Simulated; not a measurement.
# Phonons of SnS2 (Berndtite-2T, P-3m1) against volume, part 2 of 2

Aim: how do the optical modes of SnS2 (Berndtite-2T, P-3m1) move with volume?

DFT PBEsol+D3(BJ), scalar-relativistic, plane waves, PAW; PAW set soft_1.

So far, mean high-frequency dielectric constant: step 4 (modes at rest) 9.29; step 6 (volume ratio 1.06) 8.17.

The database entry behind the starting cell differs from later determinations by our own check (c about 0.5 % short), so it need not match the best structure at ambient conditions.

In doubt: the program warns that the response may not be converged on this k-mesh (step 8), which bears on the force constants and all frequencies.

## (8) Zone-centre modes of the member: 0.9 times the volume at rest

The zone-centre modes follow for 0.9 times the volume at rest, with the response to a field.

File input.yaml:

```yaml
crystal:
  lattice:
    - [3.5652698243, 0.0, 0.0]
    - [-1.7826349121, 3.0876142392, 0.0]
    - [0.0, 0.0, 5.1886790706]
  atoms:
    - { symbol: S, position: [0.3333333333, 0.6666666667, 0.2831873145] }
    - { symbol: S, position: [0.6666666667, 0.3333333333, 0.7168126855] }
    - { symbol: Sn, position: [0.0, 0.0, 0.0] }
kpoints:
  mp_grid: { grid: [12, 12, 8] }
hamiltonian:
  xc: pbesol
  dispersion: d3bj
  pseudopotentials: { kind: paw, paw: { folder: soft_1 }, xc_functional: pbe }
scf:
  occupations: { method: fixed }
output:
  eigenvalues: true
phonons:
  method: dfpt
  dielectric: true
  rigid_motions: translations
```

On the command line:

```sh
dft run input.yaml --threads 4 --pin off --max-ram 10240MiB --backend cpu --events-out ev --progress --plain --runs-dir out
```

Run time: 3.1 min. Hardware: 4 threads of AMD EPYC (Zen 3), shared host; peak memory 1.9 GiB; 12 min of CPU time.

Numbers from this step:

```
sum-rule residual before enforcement                    : 4.88e-5 eV/Å²
miss of the charge sum rule                             : 0.001628 e
estimated error of the dielectric tensor                : 0.04632
estimated error of the Born charges                     : 0.02386 e
highest optical mode at the zone centre (no LO-TO term) : 346.7 cm⁻¹
lowest optical zone-centre mode                         : 226.9 cm⁻¹
mean high-frequency dielectric constant                 : 11.64
largest Born charge (third of the trace)                : 4.377 e
mean static dielectric constant                         : 18.96
top of the zone-centre spectrum with the field          : 368.6 cm⁻¹
```

Without the LO-TO term. Patterns of degenerate modes are one choice out of their space. Modes at Γ, with each element's share of the kinetic energy:

```csv
mode,frequency (cm⁻¹),symmetry,S %,Sn %
1,0.0,acoustic,35,65
2,0.0,acoustic,35,65
3,0.0,acoustic,35,65
4,226.9,Eu,65,35
5,226.9,Eu,65,35
6,257.2,Eg,100,0
7,257.2,Eg,100,0
8,335.1,A1g,100,0
9,346.7,A2u,65,35
```

Displacements in mode 4 (226.9 cm⁻¹), the largest set to 1:
```
S1  -1.00  0.03  0.00
S2  -1.00  0.03  0.00
Sn3  0.54 -0.01  0.00
```

Displacements in mode 9 (346.7 cm⁻¹), the largest set to 1:
```
S1   0.00  0.00 -1.00
S2   0.00  0.00 -1.00
Sn3  0.00  0.00  0.54
```

Transverse modes. Lines of the infrared spectrum (strongest = 100):

```csv
position (cm⁻¹),label,relative intensity
227,Eu,100
257,Eg,0.0
335,A1g,0.0
347,A2u,19
```

Without the LO-TO term the lowest optical mode is real, 227 cm⁻¹, and the highest lies at 346.7 cm⁻¹.

The log warns of the k mesh: “the force constants stand on the 12×12×8 k-mesh, whose period is 11.90 times the interband length at k = (0.0000, 0.0000, 0.0000), direct gap 1.477 eV, under 14: take them and everything formed from them as unconverged”. So the frequencies of this run count as unconverged too.

## (9) All members side by side

The members are set side by side, also those not shown above.

Each row is one cell with its response, relaxed at fixed volume as far as symmetry leaves anything free; energies are extrapolated to zero smearing, and E0 is that at rest; the axis is the Cartesian z axis of the cell; shape and atoms are relaxed in each cell where symmetry leaves them free. State of the crystal along the series:

```csv
volume ratio,V (Å³/atom),pressure (GPa),E - E0 (meV/atom),first cell vector (Å),third cell vector (Å),gap on mesh (eV),ε∞ along the axis,"ε∞ across the axis, mean",ε0 along the axis,"ε0 across the axis, mean","largest Born charge in size, a third of the trace (e)","top mode with the field, highest of q along x, y and z (cm⁻¹)"
0.9,19.04,6.309,35.43,3.565,5.189,0.4483,12.51,11.21,14.14,21.37,4.377,368.6
0.92,19.46,4.572,21.13,3.58,5.26,0.6271,11.73,10.86,13.18,21.13,4.313,364.9
0.94,19.89,3.099,11.06,3.594,5.334,0.7455,10.95,10.53,12.23,20.86,4.249,361.7
0.96,20.31,1.861,4.567,3.606,5.41,0.8237,10.17,10.21,11.3,20.58,4.186,359
0.98,20.73,0.8345,1.055,3.617,5.49,0.9083,9.417,9.908,10.4,20.28,4.124,356.6
0.99,20.94,0.3896,0.2519,3.622,5.531,0.9518,9.052,9.766,9.969,20.13,4.095,355.6
1,21.16,-6.93e-4,0,3.626,5.573,0.9982,8.63,9.624,9.483,19.97,4.066,354.8
1.02,21.58,-0.6763,0.9329,3.634,5.66,1.092,7.995,9.362,8.736,19.65,4.01,353.2
1.04,22,-1.199,3.439,3.641,5.75,1.189,7.346,9.117,7.988,19.32,3.958,352
1.06,22.42,-1.593,7.149,3.646,5.843,1.286,6.744,8.888,7.3,18.98,3.909,351.1
```

Without the LO-TO term; each mode is tracked from rest by its pattern, and modes that stay within 0.3 cm⁻¹ of each other stand once; shape and atoms are relaxed in each cell where symmetry leaves them free. Optical modes along the series:

```csv
V (Å³/atom),mode 4 Eu (cm⁻¹),mode 6 Eg (cm⁻¹),mode 8 A1g (cm⁻¹),mode 9 A2u (cm⁻¹)
19.04,226.9,257.2,335.1,346.7
19.46,222.6,248.6,329.6,344.2
19.89,218.8,240.5,324.7,342.2
20.31,215.5,233.1,320.4,340.6
20.73,212.6,226.3,316.6,339.4
20.94,211.3,223.2,314.9,338.9
21.16,210.2,220.2,313.4,338.5
21.58,208.1,214.8,310.6,337.9
22,206.4,210.1,308.2,337.6
22.42,205,206.1,306.2,337.5
```

From cubic fits (parabolas where under five rows exist) of ln ω and P against ln V through the rows within about 4 % of rest: γ = −d ln ω / d ln V and dω/dP = γ ω / B. Slopes at rest:

```csv
mode,fitted frequency at rest (cm⁻¹),Grüneisen parameter γ,dω/dP (cm⁻¹/GPa)
mode 4 Eu,210.1,0.54,3
mode 6 Eg,220.2,1.31,7.66
mode 8 A1g,313.4,0.48,4.02
mode 9 A2u,338.5,0.11,0.98
```

## (10) Summary of results

```yaml
members: 10
highest_optical_mode_at_the_zone_centre_no_lo_to_term_at_rest: 338.5 cm⁻¹
bulk_modulus_at_rest: 37.5 GPa
mode_4_eu_gamma: 0.54
mode_6_eg_gamma: 1.31
mode_8_a1g_gamma: 0.48
mode_9_a2u_gamma: 0.11
```

What this shows: The series spans -1.6 to 6.3 GPa, and the slope at rest gives a bulk modulus of 38 GPa. Among the modes in the table of slopes γ runs from 0.11 (mode 9 A2u) to 1.31 (mode 6 Eg). ε∞ along z is 8.63 at rest, with d ln ε∞ / d ln V = -4.15. One k mesh and one cutoff serve the ground states and modes of all volumes; the field response picks its own mesh. With the field response the log warns that the k mesh is coarse for the force constants too, so the frequencies are to be taken as unconverged. These are harmonic frequencies at zero temperature: anharmonic shifts, linewidths and thermal expansion are left out. Spin-orbit coupling is left out, which can matter for the heavy elements here. In the phonons the program holds the C6 weights of the dispersion term fixed, leaving out their change with coordination. The PAW files were made for PBE; the program adapts parts of them to the functional of the run, but their partial waves stay those of PBE, an approximation that was not tested in this session. Only the zone centre was solved, so an instability at another wavevector cannot show here.

Calculation against experiment:

| quantity | measured | PBEsol+D3(BJ), PAW; PAW set soft_1 |
| --- | --- | --- |
| lattice constant a (Å) | 3.67 | 3.626 (-1.2 %) |
| lattice constant c (Å) | 5.89 | 5.573 (-5.4 %) |

Measured values from pmc:8069899 (2021).

Verdict: The lattice constant a is off by -1.2 %: fair agreement. The lattice constant c is off by -5.4 %: a clear miss. The grades are ours: good and fair within 0.7 and 1.5 % for the lattice constant a and 0.8 and 2 % for the lattice constant c. Zero-point motion and thermal expansion are not in the computed lattice constants. Limits of convergence are named above.

[Logs are printed without paths, hosts, clocks, repeated set-up lines and the standing remarks that a program may print on its own settings, such as how far it seeks lower states.]

[Hosts, paths, dates, database ids (printed as entryN), source tags and the programs' standing remarks are cut or masked in the printed files.]
